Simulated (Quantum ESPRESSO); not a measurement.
# Angle-resolved view of the (110) face of bcc W (8-atom slab), part 2 of 6

How far below the vacuum do the levels of the (110) face of bcc W (8-atom slab) lie, and where along the normal do they sit? Spin–orbit coupling is left out of the bands unless a step names it.

What experiments report for this system:
- Work function, clean W(110), literature thermionic value: 5.25 eV (thermionic emission (literature); single crystal used for calibration; Literature thermionic value used here to calibrate the spectrometer). Quoted in “Viable thermionic emission from graphene-covered metals”, 2012, arxiv:1204.5260.
- Relaxation, clean W(110), change of second interlayer spacing d23: 0 % (earlier experiment quoted in table; clean W(110) surface; quoted from earlier experiment, printed as 0 without uncertainty; caption gives percentage of the bulk lattice constant). Quoted in “Strain relaxation in small adsorbate islands: O on W(110)”, 2008, arxiv:0804.3953.
- Band energy, binding energy below Fermi level of the linear surface-band crossing at kx = 0.80 A^-1, ky = 0 (a figure caption prints 0.84 eV instead): 0.96 eV (spin-resolved time-of-flight momentum microscopy (ARPES); clean W(110) single-crystal surface; Paper is inconsistent: a figure caption reportedly prints 0.84 eV for this crossing; described as an anomalous surface resonance.). “Spin texture of time-reversal symmetry invariant surface states on W(110)”, 2016, pmc:4942615.

Quantum ESPRESSO 7.5; DFT, PBEsol, plane waves, ultrasoft GBRV pseudopotentials, scalar-relativistic.

So far: Starting point; Relaxing the atoms.

## (3) Self-consistent run

The self-consistent run comes first.

Contents of scf.in:

```
&control
  calculation = 'scf'
  prefix = 'pes'
  outdir = './tmp'
  pseudo_dir = './pp'
  tprnfor = .true.
/
&system
  ibrav = 0
  nat = 8
  ntyp = 1
  ecutwfc = 40.0
  ecutrho = 200.0
  occupations = 'smearing'
  nbnd = 65
  smearing = 'fd'
  degauss = 0.00367
/
&electrons
  conv_thr = 4.8e-08
  mixing_beta = 0.3
  electron_maxstep = 120
  mixing_mode = 'local-TF'
/
ATOMIC_SPECIES
W 183.8400 w_pbesol_v1.2.uspp.F.UPF
CELL_PARAMETERS angstrom
 3.164999890 0.000000000 0.000000000
 1.582499940 2.237993580 0.000000000
 0.000000000 0.000000000 29.665949060
ATOMIC_POSITIONS crystal
W 0.000000000 0.000000000 0.761091070
W 0.500000000 0.000000000 0.688708030
W 0.000000000 0.000000000 0.613411410
W 0.500000000 0.000000000 0.537719890
W 0.000000000 0.000000000 0.462280110
W 0.500000000 0.000000000 0.386588590
W 0.000000000 0.000000000 0.311291970
W 0.500000000 0.000000000 0.238908930
K_POINTS automatic
16 16 1 0 0 0
```

Started as:

```sh
$ OMP_NUM_THREADS=1 mpirun -n 4 pw.x -nk 4 -in scf.in > scf.out
```

The log of the run:

```text
[banner, memory and clock lines left out]
Program PWSCF v.7.5 starts

          URL

     Message from routine setup:
     using ibrav=0 with symmetry is DISCOURAGED, use correct ibrav instead

     G-vector sticks info

     bravais-lattice index     =            0
     lattice parameter (alat)  =       5.9810  a.u.
     unit-cell volume          =    1418.0364 (a.u.)^3
     number of atoms/cell      =            8
     number of atomic types    =            1
     number of electrons       =       112.00
     number of Kohn-Sham states=           65
     kinetic-energy cutoff     =      40.0000  Ry
     charge density cutoff     =     200.0000  Ry
     scf convergence threshold =      4.8E-08
     mixing beta               =       0.3000
     number of iterations used =            8  local-TF  mixing
     Exchange-correlation= SLA  PW   PSX  PSC
                           (   1   4  10   8   0   0   0)

     celldm(1)=   5.980983  celldm(2)=   0.000000  celldm(3)=   0.000000
     celldm(4)=   0.000000  celldm(5)=   0.000000  celldm(6)=   0.000000

     crystal axes: (cart. coord. in units of alat)
               a(1) = (   1.000000   0.000000   0.000000 )
               a(2) = (   0.500000   0.707107   0.000000 )
               a(3) = (   0.000000   0.000000   9.373128 )

     reciprocal axes: (cart. coord. in units 2 pi/alat)
               b(1) = (  1.000000 -0.707107  0.000000 )
               b(2) = (  0.000000  1.414213  0.000000 )
               b(3) = (  0.000000  0.000000  0.106688 )

     PseudoPot. # 1 for W  read from file:
     ./pp/w_pbesol_v1.2.uspp.F.UPF
     Pseudo is Ultrasoft + core correction, Zval = 14.0
     Generated by new atomic code, or converted to UPF format
     Using radial grid of  923 points,  8 beta functions with:
                l(1) =   0
                l(2) =   0
                l(3) =   0
                l(4) =   1
                l(5) =   1
                l(6) =   2
                l(7) =   2
                l(8) =   3
     Q(r) pseudized with  6 coefficients,  rinner =    1.350   1.350   1.350
                                                       1.350   1.350   1.350
                                                       1.350

     atomic species   valence    mass     pseudopotential
     W                14.00   183.84000     W ( 1.00)

      8 Sym. Ops., with inversion, found ( 4 have fractional translation)

   Cartesian axes

     site n.     atom                  positions (alat units)
         1        W      tau(   1) = (   0.0000000   0.0000000   7.1338040  )
         2        W      tau(   2) = (   0.5000000   0.0000000   6.4553485  )
         3        W      tau(   3) = (   0.0000000   0.0000000   5.7495837  )
         4        W      tau(   4) = (   0.5000000   0.0000000   5.0401174  )
         5        W      tau(   5) = (   0.0000000   0.0000000   4.3330106  )
         6        W      tau(   6) = (   0.5000000   0.0000000   3.6235443  )
         7        W      tau(   7) = (   0.0000000   0.0000000   2.9177795  )
         8        W      tau(   8) = (   0.5000000   0.0000000   2.2393240  )

     number of k points=    73  Fermi-Dirac smearing, width (Ry)=  0.0037
                       cart. coord. in units 2pi/alat
        k(    1) = (   0.0000000   0.0000000   0.0000000), wk =   0.0078125
        k(    2) = (   0.0000000   0.0883883   0.0000000), wk =   0.0156250
        k(    3) = (   0.0000000   0.1767766   0.0000000), wk =   0.0156250
        k(    4) = (   0.0000000   0.2651650   0.0000000), wk =   0.0156250
        k(    5) = (   0.0000000   0.3535533   0.0000000), wk =   0.0156250
        k(    6) = (   0.0000000   0.4419416   0.0000000), wk =   0.0156250
        k(    7) = (   0.0000000   0.5303299   0.0000000), wk =   0.0156250
        k(    8) = (   0.0000000   0.6187182   0.0000000), wk =   0.0156250
        k(    9) = (   0.0000000  -0.7071066   0.0000000), wk =   0.0078125
        k(   10) = (   0.0625000  -0.0441942   0.0000000), wk =   0.0312500
        k(   11) = (   0.0625000   0.1325825   0.0000000), wk =   0.0312500
        k(   12) = (   0.0625000   0.2209708   0.0000000), wk =   0.0312500
        k(   13) = (   0.0625000   0.3093591   0.0000000), wk =   0.0312500
        k(   14) = (   0.0625000   0.3977474   0.0000000), wk =   0.0312500
        k(   15) = (   0.0625000   0.4861358   0.0000000), wk =   0.0312500
        k(   16) = (   0.0625000   0.5745241   0.0000000), wk =   0.0312500
[...]
k(   66) = (   0.4375000  -0.9280774   0.0000000), wk =   0.0312500
        k(   67) = (   0.4375000  -0.8396890   0.0000000), wk =   0.0312500
        k(   68) = (   0.4375000  -0.7513007   0.0000000), wk =   0.0312500
        k(   69) = (  -0.5000000   0.3535533   0.0000000), wk =   0.0156250
        k(   70) = (  -0.5000000   0.4419416   0.0000000), wk =   0.0312500
        k(   71) = (  -0.5000000   0.5303299   0.0000000), wk =   0.0312500
        k(   72) = (  -0.5000000   0.6187182   0.0000000), wk =   0.0312500
        k(   73) = (  -0.5000000   0.7071066   0.0000000), wk =   0.0156250

     Dense  grid:    67727 G-vectors     FFT dimensions: (  30,  24, 256)

     Smooth grid:    48413 G-vectors     FFT dimensions: (  30,  24, 225)

     Initial potential from superposition of free atoms

     starting charge     111.1975, renormalised to     112.0000

     negative rho (up, down):  4.919E-01 0.000E+00
     Starting wfcs are  104 randomized atomic wfcs

     per-process dynamical memory:   181.9 Mb

     Self-consistent Calculation

     iteration #  1     ecut=    40.00 Ry     beta= 0.30
     Davidson diagonalization with overlap
     ethr =  1.00E-02,  avg # of iterations =  2.0

     negative rho (up, down):  4.909E-01 0.000E+00

     total energy              =   -1272.22753379 Ry
     estimated scf accuracy    <       1.52933259 Ry

     iteration #  2     ecut=    40.00 Ry     beta= 0.30
     Davidson diagonalization with overlap
     ethr =  1.37E-03,  avg # of iterations =  1.0

     negative rho (up, down):  4.921E-01 0.000E+00

     total energy              =   -1272.05697417 Ry
     estimated scf accuracy    <       0.83047595 Ry

     iteration #  3     ecut=    40.00 Ry     beta= 0.30
     Davidson diagonalization with overlap
     ethr =  7.41E-04,  avg # of iterations =  1.9

     negative rho (up, down):  4.990E-01 0.000E+00

     total energy              =   -1272.09378832 Ry
     estimated scf accuracy    <       0.03547854 Ry

     iteration #  4     ecut=    40.00 Ry     beta= 0.30
     Davidson diagonalization with overlap
     ethr =  3.17E-05,  avg # of iterations =  6.8

[...]
-26.0619 -26.0585 -26.0541 -26.0540 -25.9499 -25.9492 -25.8192 -25.8190
     2.1696   2.6084   3.3493   4.2424   5.0076   5.3792   5.4788   5.4915
     8.1354   8.2697   8.5768   9.0184   9.4943   9.8820   9.9544  10.0050
    10.2449  10.2820  10.3156  10.4135  10.5184  10.5197  10.5524  10.9225
    11.0983  11.6689  12.0471  12.4301  12.7686  13.2634  13.2926  13.5037
    13.5662

          k = 0.0000 0.0884 0.0000 (  6029 PWs)   bands (ev):

   -62.4874 -62.4659 -62.4432 -62.4140 -62.3853 -62.3693 -62.2600 -62.2600
   -27.2995 -27.2108 -27.0494 -26.8204 -26.5721 -26.4783 -26.4437 -26.3784
   -26.3278 -26.2810 -26.1840 -26.1489 -26.1136 -26.1133 -26.1060 -26.1002
   -26.0987 -26.0958 -26.0938 -26.0643 -25.9668 -25.9659 -25.8614 -25.8614
     2.3583   2.7939   3.5293   4.4175   5.1833   5.5510   5.6568   5.6678
     8.3240   8.4559   8.7581   9.1920   9.6571   9.8280   9.9882  10.1020
    10.1136  10.3403  10.3663  10.5187  10.5271  10.5369  10.5938  10.7751
    10.8548  11.5955  11.6108  11.8283  12.6639  12.6861  12.6961  13.0278
    13.0472

          k = 0.0000 0.1768 0.0000 (  6029 PWs)   bands (ev):

[...]
12.5189

          k = 0.0000 0.2652 0.0000 (  5997 PWs)   bands (ev):

[...]
12.0635

          k = 0.0000 0.3536 0.0000 (  5999 PWs)   bands (ev):

[...]
12.4540

          k = 0.0000 0.4419 0.0000 (  6020 PWs)   bands (ev):

[...]
13.4943

          k = 0.0000 0.5303 0.0000 (  6036 PWs)   bands (ev):

[...]
14.7216

          k = 0.0000 0.6187 0.0000 (  6050 PWs)   bands (ev):

[...]
15.6597

          k = 0.0000-0.7071 0.0000 (  6058 PWs)   bands (ev):

[...]
16.2519

          k = 0.0625-0.0442 0.0000 (  6020 PWs)   bands (ev):

[...]
13.4307

          k = 0.0625 0.1326 0.0000 (  6035 PWs)   bands (ev):

[...]
12.8839

          k = 0.0625 0.2210 0.0000 (  6016 PWs)   bands (ev):

[...]
12.4124

          k = 0.0625 0.3094 0.0000 (  5993 PWs)   bands (ev):

[...]
12.5085

          k = 0.0625 0.3977 0.0000 (  5997 PWs)   bands (ev):

[...]
13.3570

          k = 0.0625 0.4861 0.0000 (  6044 PWs)   bands (ev):

[...]
14.3494

          k = 0.0625 0.5745 0.0000 (  6072 PWs)   bands (ev):

[...]
k = 0.0625-0.7513 0.0000 (  6078 PWs)   bands (ev):

[...]
k = 0.1250-0.0884 0.0000 (  6041 PWs)   bands (ev):

[...]
k = 0.1250 0.0000 0.0000 (  6018 PWs)   bands (ev):

[...]
k = 0.1250 0.1768 0.0000 (  6043 PWs)   bands (ev):

[...]
k = 0.1250-0.7955 0.0000 (  6086 PWs)   bands (ev):

[...]
k = 0.1250-0.7071 0.0000 (  6094 PWs)   bands (ev):

[...]
k = 0.1875-0.1326 0.0000 (  6050 PWs)   bands (ev):

[...]
k = 0.1875-0.0442 0.0000 (  6060 PWs)   bands (ev):

[...]
k = 0.1875-0.8397 0.0000 (  6080 PWs)   bands (ev):

[...]
k = 0.1875-0.7513 0.0000 (  6086 PWs)   bands (ev):

[...]
k = 0.2500-0.1768 0.0000 (  6067 PWs)   bands (ev):

[...]
k = 0.2500-0.0884 0.0000 (  6070 PWs)   bands (ev):

[...]
k = 0.2500 0.0000 0.0000 (  6100 PWs)   bands (ev):

[...]
k = 0.2500 0.2652 0.0000 (  6073 PWs)   bands (ev):

[...]
k = 0.2500 0.3536 0.0000 (  6051 PWs)   bands (ev):

[...]
k = 0.2500 0.4419 0.0000 (  6037 PWs)   bands (ev):

[...]
k = 0.2500-0.8839 0.0000 (  6063 PWs)   bands (ev):

[...]
k = 0.2500-0.7955 0.0000 (  6076 PWs)   bands (ev):

[...]
k = 0.2500-0.7071 0.0000 (  6084 PWs)   bands (ev):

[...]
k = 0.3125-0.2210 0.0000 (  6088 PWs)   bands (ev):

[...]
k = 0.3125 0.3094 0.0000 (  6083 PWs)   bands (ev):

[...]
k = 0.3125 0.3977 0.0000 (  6063 PWs)   bands (ev):

[...]
k = 0.3750 0.0000 0.0000 (  6090 PWs)   bands (ev):

[...]
k = 0.3750 0.3536 0.0000 (  6068 PWs)   bands (ev):

[...]
k = 0.4375-0.3094 0.0000 (  6094 PWs)   bands (ev):

[...]
k = 0.4375-0.2210 0.0000 (  6094 PWs)   bands (ev):

[...]
k = 0.4375-0.1326 0.0000 (  6083 PWs)   bands (ev):

[...]
k = 0.4375-0.0442 0.0000 (  6081 PWs)   bands (ev):

[...]
k = 0.4375-1.0165 0.0000 (  6075 PWs)   bands (ev):

[...]
k = 0.4375-0.9281 0.0000 (  6056 PWs)   bands (ev):

[...]
14.4100

          k = 0.4375-0.8397 0.0000 (  6069 PWs)   bands (ev):

[...]
14.5705

          k = 0.4375-0.7513 0.0000 (  6082 PWs)   bands (ev):

[...]
14.7018

          k =-0.5000 0.3536 0.0000 (  6048 PWs)   bands (ev):

[...]
14.4446

          k =-0.5000 0.4419 0.0000 (  6088 PWs)   bands (ev):

[...]
14.3166

          k =-0.5000 0.5303 0.0000 (  6074 PWs)   bands (ev):

[...]
14.4668

          k =-0.5000 0.6187 0.0000 (  6085 PWs)   bands (ev):

[...]
14.5561

          k =-0.5000 0.7071 0.0000 (  6062 PWs)   bands (ev):

   -62.3749 -62.3674 -62.3602 -62.3587 -62.3482 -62.3481 -62.2125 -62.2125
   -27.1036 -27.0933 -27.0443 -27.0151 -26.9209 -26.8836 -26.7594 -26.7016
   -26.6827 -26.6587 -26.6477 -26.5975 -26.5487 -26.5309 -26.5137 -26.4900
   -26.3448 -26.3422 -26.3420 -26.3349 -26.2261 -26.2135 -26.1477 -26.1425
     6.4660   6.5117   6.6673   6.9431   7.3119   7.7615   8.2520   8.3968
     8.4200   8.4447   8.5197   8.5961   8.6607   8.7214   8.7707   9.0900
     9.3262   9.4979   9.7424   9.9660  10.0514  10.2873  10.7879  10.7998
    10.8330  11.5273  12.2041  12.9927  13.0252  13.5031  13.7506  14.3095
    14.3812

     the Fermi energy is    11.6812 ev

!    total energy              =   -1272.09613070 Ry
     estimated scf accuracy    <       0.00000002 Ry
     smearing contrib. (-TS)   =      -0.00324545 Ry
     internal energy E=F+TS    =   -1272.09288524 Ry

     The total energy is F=E-TS. E is the sum of the following terms:
     one-electron contribution =   -9567.32074866 Ry
     hartree contribution      =    4806.83954415 Ry
     xc contribution           =    -327.97350454 Ry
     ewald contribution        =    3816.36182381 Ry

     convergence has been achieved in  19 iterations

     negative rho (up, down):  5.114E-01 0.000E+00

     Forces acting on atoms (cartesian axes, Ry/au):

     atom    1 type  1   force =     0.00000000    0.00000000   -0.00165019
     atom    2 type  1   force =     0.00000000    0.00000000    0.00067525
     atom    3 type  1   force =     0.00000000    0.00000000   -0.00768333
     atom    4 type  1   force =     0.00000000    0.00000000    0.00447348
     atom    5 type  1   force =     0.00000000    0.00000000   -0.00447348
     atom    6 type  1   force =     0.00000000   -0.00000000    0.00768333
     atom    7 type  1   force =     0.00000000    0.00000000   -0.00067525
     atom    8 type  1   force =     0.00000000    0.00000000    0.00165019

     Total force =     0.012824     Total SCF correction =     0.001091

     XML data file, charge density, pseudopotentials, collected wavefunctions

                                        0.00s GPU  (    1609 calls)
```

Wall time 6.7 min (4 MPI ranks of Intel Xeon at 2.70GHz, shared host).

This step gave:

| Quantity | Value |
| --- | --- |
| free energy | -17307.7496 eV |
| Fermi energy | 11.68 eV |

## (4) Planar potential and vacuum level

pp.x writes the bare plus Hartree potential and average.x takes its planar mean, whose flat part in the vacuum is the vacuum level.

Contents of pp.in:

```
&inputpp
  prefix = 'pes'
  outdir = './tmp'
  filplot = 'v.dat'
  plot_num = 11
/
```

Contents of average.in:

```
1
v.dat
1.0
400
3
3.779
```

Started as:

```sh
$ OMP_NUM_THREADS=1 pp.x -in pp.in > pp.out
$ OMP_NUM_THREADS=1 average.x < average.in > average.out
```

The log of the run:

```text
[banner, memory and clock lines left out]
Program POST-PROC v.7.5 starts

          URL

     ./tmp/pes.save/

     IMPORTANT: XC functional enforced from input :
     Exchange-correlation= PBESOL
                           (   1   4  10   8   0   0   0)
     Any further DFT definition will be discarded
     Please, verify this is what you really want

     G-vector sticks info

     negative rho (up, down):  5.114E-01 0.000E+00

     Calling punch_plot, plot_num =  11
     Writing data to file  v.dat
     Message from routine chdens:
     namelist plot not found or invalid, exiting
```

The job ended after 4.8 s (1 MPI rank).

Numbers from this step:

| Property | Result |
| --- | --- |
| work function, upper face | 4.919 eV |
| work function, lower face | 4.919 eV |

The planar mean, electrostatic potential oscillates, so the rows of the table below give means over windows of 2.22 Å about each position, cut where the curve ends. Its maxima inside the range that stand out by 2 % of the span (Å: eV): 8.2: -3.50, 10.4: -2.80, 12.6: -2.56, 14.8: -2.65, 17.1: -2.56, 19.3: -2.80, 21.5: -3.50. Its minima: 7.1: -15.1, 9.3: -15.6, 11.5: -15.5, 13.7: -15.5, 15.9: -15.5, 18.2: -15.5, 20.4: -15.6, 22.5: -15.1.

From the Fermi level. Table of planar mean, electrostatic potential by z; means over each step:

z (Å), planar mean, electrostatic potential (eV) and a bar from the least value:
```
     1.11        4.9 ##############################
     3.33        4.9 ##############################
     5.55        0.8 ######################
     7.77       -9.8 
     9.99       -9.6 #
    12.21       -9.4 #
    14.43       -9.4 #
    16.65       -9.4 #
    18.87       -9.5 #
    21.09      -10.0 
    23.31       -5.9 ########
    25.53        4.8 ##############################
    27.75        4.9 ##############################
```

(Continued in part 3 of 6.)

[Logs are printed without paths, hosts, clocks, repeated set-up lines and the standing remarks that a program may print on its own settings, such as how far it seeks lower states.]

[Hosts, paths, dates, database ids (printed as entryN), source tags and the programs' standing remarks are cut or masked in the printed files.]

[Maps of the electrostatic potential energy from the unnamed code leave out the sawtooth potential of an applied field or a dipole correction, so their vacuum need not be flat; work functions include it.]
